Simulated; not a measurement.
# The self-interstitial Mg_i (4-fold void) in MgH2 (P4_2/mnm) at charge 0, part 3 of 3

Aim: the structure, spin and electronic states of Mg_i (4-fold void) in MgH2 (P4_2/mnm) with charge 0. The model is a cell of 72 host atoms with 1 Mg put in.

Plane-wave PAW DFT, PBEsol; relaxation and single points of a defect supercell.

So far. Step 3 (Single point): Under PBEsol at the first k-point of a 2×2×2 shifted mesh, the highest filled state is spread over 67 of 73 atoms, and the lowest empty one, 0.66 eV above it, is spread over 47 of 73 atoms.

## 4. One more run at this charge

Level of this step: plane-wave PAW DFT, PBEsol; relaxation of a defect supercell at fixed charge, one choice changed.

The first relaxation is repeated from another random start, with a change in its input.

Contents of q0.try0/input.yaml:

```yaml
crystal:
  lattice:
    - [8.95437031, 0.0, 0.0]
    - [0.0, 8.95437031, 0.0]
    - [0.0, 0.0, 9.0232221]
  atoms:
    - { symbol: Mg, position: [0.25, 0.25, 0.16666667] }
    - { symbol: Mg, position: [0.0, 0.0, 0.0] }
[... 2 atom lines left out ...]
    - { symbol: H, position: [0.15222812, 0.15222812, 0.0] }
[... 4 atom lines left out ...]
    - { symbol: H, position: [0.40222812, 0.09777188, 0.5] }
[... 2 atom lines left out ...]
    - { symbol: Mg, position: [0.25, 0.25, 0.83333333] }
    - { symbol: Mg, position: [0.0, 0.0, 0.66666667] }
[... 1 atom line left out ...]
    - { symbol: H, position: [0.40222812, 0.09777188, 0.83333333] }
    - { symbol: H, position: [0.15222812, 0.15222812, 0.66666667] }
[... 3 atom lines left out ...]
    - { symbol: H, position: [0.34777188, 0.84777188, 0.0] }
[... 9 atom lines left out ...]
    - { symbol: Mg, position: [0.25, 0.75, 0.83333333] }
[... 1 atom line left out ...]
    - { symbol: H, position: [0.34777188, 0.84777188, 0.66666667] }
[... 2 atom lines left out ...]
    - { symbol: H, position: [0.09777188, 0.90222812, 0.83333333] }
[... 13 atom lines left out ...]
    - { symbol: Mg, position: [0.5, 0.0, 0.66666667] }
[... 22 atom lines left out ...]
    - { symbol: Mg, position: [0.25, 0.0, 0.75] }
  host:
    repeats: [2, 2, 3]
    atoms:
      - { symbol: Mg, position: [0.5, 0.5, 0.5] }
      - { symbol: Mg, position: [0.0, 0.0, 0.0] }
      - { symbol: H, position: [0.69554375, 0.69554375, 0.0] }
      - { symbol: H, position: [0.80445625, 0.19554375, 0.5] }
      - { symbol: H, position: [0.30445625, 0.30445625, 0.0] }
      - { symbol: H, position: [0.19554375, 0.80445625, 0.5] }
basis:
  ecutwfc: 420
  xc_grid: 2
hamiltonian:
  xc: pbesol
kpoints:
  mp_grid: { grid: [1, 1, 1], shift: [0.25, 0.25, 0.25] }
scf:
  occupations: { method: fermi_dirac, width: 0.01 }
  max_iter: 60
output:
  forces: true
  charged_corrections:
    epsilon: [4.16, 4.16, 4.21]
    static_epsilon: [11.89, 11.89, 8.5]
    defect_position: [0.25, 0.0, 0.75]
relax:
  f_tol: 0.02
  max_steps: 40
  random_displacement: { amplitude: 0.05, seed: 7895 }
magnetization:
  spin_polarized: true
  initial_magnetization: 2
```

Launch:

```sh
$ dft run input.yaml --threads 4 --pin off --max-ram 7536MiB --backend cpu --events-out ev --progress --plain --runs-dir out
```

Numbers of over 12 decimals in the logs are rounded to 6 here.

What it wrote:

```text
[...]
Crystal: 73 atoms, lattice volume = 723.489 Å³
Basis set: ecut = 420 eV, 14111 PW (Γ), exchange–correlation on 120×120×128 points (8 copies of the dense FFT grid, shifted against one another)
Bands: 223, of which v1, the nominal top of the filled ones, is band 149 counted from 1 (148 counted from 0)
Symmetry: 1 space group operations
k-points: 1
[...]
Starting moments: Σ|m| = 2 μB on 73 of 73 sites
[...]
SCF iter   1: F=—  HF=-48573.685363 eV  |F-HF|=—  |Δ(HF+E_count)|=         —  Δρ=3.98e-2 (↑3.92e-2 ↓3.98e-2)  dr2=4.03e1  dr2_m=7.65e-2  M=2.000 μB ∫|m|=2.001 μB  β_m=1.00  ethr=3.10e-3  ⟨swp⟩=6.0  Hψ=1812  notcnv=0  defer=78
[...]
spin=Collinear: Resta preconditioning applied to the charge; magnetization (m = ρ↑ − ρ↓) channel mixes plain (no charge-response kernel on spin).
SCF iter   2: F=—  HF=-48565.876987 eV  |F-HF|=—  |Δ(HF+E_count)|=         —  Δρ=2.68e-2 (↑2.64e-2 ↓2.68e-2)  dr2=1.94e1  dr2_m=2.92e-2  M=0.100 μB ∫|m|=0.355 μB  β_m=0.30  ethr=3.10e-3  ⟨swp⟩=2.0  Hψ=524  notcnv=0  defer=137
[...]
SCF iter  10: F=—  HF=-48558.800351 eV  |F-HF|=—  |Δ(HF+E_count)|=   1.51e-3  Δρ=2.54e-4 (↑2.54e-4 ↓2.43e-4)  dr2=1.14e-5  dr2_m=4.07e-4  M=0.000 μB ∫|m|=0.188 μB  β_m=0.30  ethr=3.32e-8  ⟨swp⟩=3.0  Hψ=635  notcnv=0  defer=136
[...]
spin-set hold released at iteration 10 (site moments contracting): the magnetisation degrees of freedom join the quasi-Newton model from the next iteration; the mixer history was flushed
SCF iter  11: F=—  HF=-48558.801285 eV  |F-HF|=—  |Δ(HF+E_count)|=   9.35e-4  Δρ=2.07e-4 (↑2.07e-4 ↓1.91e-4)  dr2=1.68e-5  dr2_m=2.61e-4  M=0.000 μB ∫|m|=0.175 μB  β_m=0.62  ethr=3.36e-9  ⟨swp⟩=4.0  Hψ=1148  notcnv=0
[...]
SCF iter  19: F=-48558.803284 eV  HF=-48558.803283 eV  |F-HF|=5.18e-8  |Δ(HF+E_count)|=   1.39e-6  Δρ=1.78e-6 (↑1.66e-6 ↓1.78e-6)  dr2=2.70e-8  dr2_m=1.86e-8  M=-0.000 μB ∫|m|=0.002 μB  ethr=1.78e-11  ⟨swp⟩=4.0  Hψ=948  notcnv=0
WARN: the starting moments were not kept: the SCF closed with an absolute magnetisation of 2.3e-3 μB, where they sum to 2 μB in size (73 sites). That is at most 0.1 of that sum. [...]
SCF 1 converged in 19 iterations: F = -48558.803284 eV  dr2 = 2.70e-8
[...]
relax step   1: F+E_penalty+E_count = -48558.80328354 eV  Δ(F+E_penalty+E_count) = +0.000e0 eV  max|allowed force component| = 3.785e0 eV/Å  Δτ_max = 0.0000 Å  (19 SCF iters, dr2 threshold 1.00e-5 eV, accepted)
[...]
relax step   2: F+E_penalty+E_count = -48561.21248356 eV  Δ(F+E_penalty+E_count) = -2.409e0 eV  max|allowed force component| = 1.612e0 eV/Å  Δτ_max = 0.1998 Å  (5 SCF iters, dr2 threshold 1.00e-4 eV, accepted)
[...]
relax step   5: F+E_penalty+E_count = -48562.16985842 eV  Δ(F+E_penalty+E_count) = -1.291e-2 eV  max|allowed force component| = 1.384e-1 eV/Å  Δτ_max = 0.2000 Å  (7 SCF iters, accepted)
[...]
relax step  10: F+E_penalty+E_count = -48562.31338784 eV  Δ(F+E_penalty+E_count) = -1.639e-2 eV  max|allowed force component| = 1.212e-1 eV/Å  Δτ_max = 0.1000 Å  (7 SCF iters, accepted)
[...]
relax step  13: F+E_penalty+E_count = -48562.32381817 eV  Δ(F+E_penalty+E_count) = -1.196e-3 eV  max|allowed force component| = 6.029e-3 eV/Å  Δτ_max = 0.0141 Å  (5 SCF iters, accepted)
NSCF: frozen V_eff on 1 k-points
[...]
SCF converged after 5 iterations
Magnetization: 0.0000 μB (149.0000 up, 149.0000 down)
Absolute magnetization: 0.0000 μB (∫|ρ↑−ρ↓|, with the PAW one-centre terms)
[...]
Per-site moments (μB) at R_I (Å): [(-5.804009335042954e-9, 0.789661), (-1.1000226633116547e-8, 0.789863), (6.634902300644375e-9, 0.770711), [... 70 left out ...]
Free energy (F): -48562.323818 eV
[...]
Internal energy: -48562.323818 eV  (E = F + TS)
E sigma→0 (E₀):  -48562.323818 eV
Fermi energy:    6.078765 eV
[...]
--- Forces (eV/Å), atoms counted from 1 ---
  atom   1  Mg    -0.00084585    -0.00091759    -0.00116662
  atom   2  Mg     0.00023776    -0.00161057    -0.00279511
  [... 10 atoms left out ...]
  atom  13  Mg     0.00016393     0.00045031    -0.00079140
  atom  14  Mg     0.00438700     0.00058184     0.00094246
  [... 1 atom left out ...]
  atom  16  H      0.00022456    -0.00151407     0.00194317
  atom  17  H     -0.00254887     0.00148995    -0.00117263
  [... 3 atoms left out ...]
  atom  21  H     -0.00014452    -0.00008689     0.00247871
  [... 9 atoms left out ...]
  atom  31  Mg     0.00020413    -0.00602890     0.00166226
  [... 1 atom left out ...]
  atom  33  H     -0.00057492    -0.00259802    -0.00310804
  [... 2 atoms left out ...]
  atom  36  H      0.00123627     0.00043696    -0.00144883
  [... 13 atoms left out ...]
  atom  50  Mg    -0.00078916    -0.00028834    -0.00138114
  [... 22 atoms left out ...]
  atom  73  Mg     0.00104195    -0.00102886     0.00131640
  max |Σ_I F_I| component: 4.03e-6 eV/Å
--- Band table (eV) ---
[...]
--- The result so far, ahead of a search for a lower minimum behind the relaxation; the run's own can be another ---
--- Relaxed structure (13 steps of the walk, 12 accepted, 0 SCFs on fresh bases) ---
  F+E_penalty+E_count = -48562.32381817 eV   max|allowed force component| = 6.029e-3 eV/Å
  atoms:
    - { symbol: Mg, position: [0.248593, 0.246438, 0.171982] }
    - { symbol: Mg, position: [0.007929, 0.002451, 0.002861] }
    [... 10 atoms left out ...]
    - { symbol: Mg, position: [0.256072, 0.272832, 0.844206] }
    - { symbol: Mg, position: [-0.056853, 0.018073, 0.668267] }
    [... 1 atom left out ...]
    - { symbol: H, position: [0.396119, 0.088316, 0.811670] }
    - { symbol: H, position: [0.139927, 0.174073, 0.673560] }
    [... 3 atoms left out ...]
    - { symbol: H, position: [0.340681, 0.846915, -0.012248] }
    [... 9 atoms left out ...]
    - { symbol: Mg, position: [0.244739, 0.723973, 0.838718] }
    [... 1 atom left out ...]
    - { symbol: H, position: [0.360865, 0.825877, 0.663013] }
    [... 2 atoms left out ...]
    - { symbol: H, position: [0.106399, 0.913415, 0.809517] }
    [... 13 atoms left out ...]
    - { symbol: Mg, position: [0.556871, -0.018739, 0.667718] }
    [... 22 atoms left out ...]
    - { symbol: Mg, position: [0.250107, -0.000140, 0.668088] }
    [... 73 atoms left out ...]
```

The job ended after 96 s (4 threads of Intel Xeon 6975P-C (Granite Rapids), shared host; peak memory 1.8 GiB; 6 min of CPU time).

The change under test: free moment. Keys that steer the run, such as step limits, occupations and the start, can differ too, as the input shows.

The steps of the relaxation:

| step | energy less that of the first step (eV) | largest force component (eV/Å) |
| --- | --- | --- |
| 1 | 0.0000 | 3.7854 |
| 2 | -2.4092 | 1.6123 |
| 3 | -3.1695 | 0.3307 |
| 4 | -3.3537 | 0.0778 |
| 5 | -3.3666 | 0.1384 |
| 6 | -3.4006 | 0.1848 |
| 7 | -3.4583 | 0.1700 |
| 8 | -3.4937 | 0.0991 |
| 9 | -3.4872 | 0.1093 |
| 10 | -3.5101 | 0.1212 |
| 11 | -3.5192 | 0.0211 |
| 12 | -3.5193 | 0.0213 |
| 13 | -3.5205 | 0.0060 |

Relaxation step 9 was tried and not accepted.

The atoms that moved most (Å, from the sites as typed, ahead of the random displacement, the mean shift of all atoms taken out):

| atom | dx | dy | dz | length |
| --- | --- | --- | --- | --- |
| Mg73 | -0.003 | 0.002 | -0.741 | 0.741 |
| Mg14 | -0.513 | 0.165 | 0.012 | 0.539 |
| Mg50 | 0.506 | -0.165 | 0.007 | 0.532 |
| H53 | 0.274 | -0.072 | 0.043 | 0.287 |
| H69 | -0.268 | 0.063 | -0.026 | 0.276 |
| H10 | -0.073 | -0.101 | 0.240 | 0.270 |
| H36 | 0.074 | 0.103 | -0.217 | 0.251 |
| H30 | 0.057 | 0.082 | 0.220 | 0.241 |

With the change (free moment) the relaxation ends 0.000 eV below the first, level with it.

From the caveats of place-levels on the PBEsol run of this state at a 2×2×2 shifted mesh, each cut to its opening words:

- charge 0: its alignment with the host at atomic sites is doubtful: the mean over the far sites moves by -0.0910 eV from their farther parts to their nearer, more than [...]
- charge 0: its displacements don't fall off away from the defect: farther atoms stand 0.082 Å off the host's places

The relaxation ends 48 meV an atom lower than the displaced start, with a largest force component of 0.0060 eV/Å. The starting moments have collapsed: the run ends non-magnetic.

## 5. Summary of results

```yaml
charge: 0
total_moment: none, the run has no spin polarisation
energy_gained_in_the_first_finished_relaxation_of_this_state_as_set_up: 3.69 eV, from the start as set up
largest_displacement_from_the_places_given_at_the_start: 0.74 Å
neighbours_of_mg73: H 1.85, H 1.85, H 1.97, H 1.97, H 2.00, H 2.00 Å
highest_filled_state_at_the_first_k_point: spread over 67 of 73 atoms
lowest_empty_state_at_the_first_k_point: 0.66 eV above it, spread over 47 of 73 atoms
```

In words: At charge 0 the cell relaxes by 3.69 eV from its start (a figure that depends in part on that start) in its first finished relaxation; after the last one (PBEsol) atoms stand up to 0.74 Å from the places given at the start; at the first k-point the highest filled state is spread over 67 of 73 atoms and the lowest empty one lies 0.66 eV above it. place-levels (PBEsol) holds charge 0 at 0 μB (lowest) and 2 μB (0.46 eV over the lowest), and puts (+1/0) at 3.38 eV and (0/−1) at 3.63 eV (with band filling) above the valence top, with a gap of 3.47 eV. The energy fell by 3.689 eV from the randomly displaced start; against the sites as typed, Mg73 ends farthest off, by 0.74 Å, once the mean shift is taken out. Mg73 ends 0.75 Å from where it was put, so the defect's name tells the start alone. With the change (free moment) the relaxation ends 0.000 eV below the first, level with it. Limits: the images are only 9.0 Å apart; PBEsol makes the gap too small and tends to spread out bound carriers; force components of up to 0.10 eV/Å remain in a run at the final settings.

[Logs are printed without paths, hosts, clocks, repeated set-up lines and the standing remarks that a program may print on its own settings, such as how far it seeks lower states.]

[Hosts, paths, dates, database ids (printed as entryN), source tags and the programs' standing remarks are cut or masked in the printed files.]

[A defect's name tells the site on which it was built; relaxed atoms can leave that site.]

[For some hosts the program warned that the k-mesh of the response run may be too coarse for force constants and the static dielectric constant; such warnings are not shown here.]
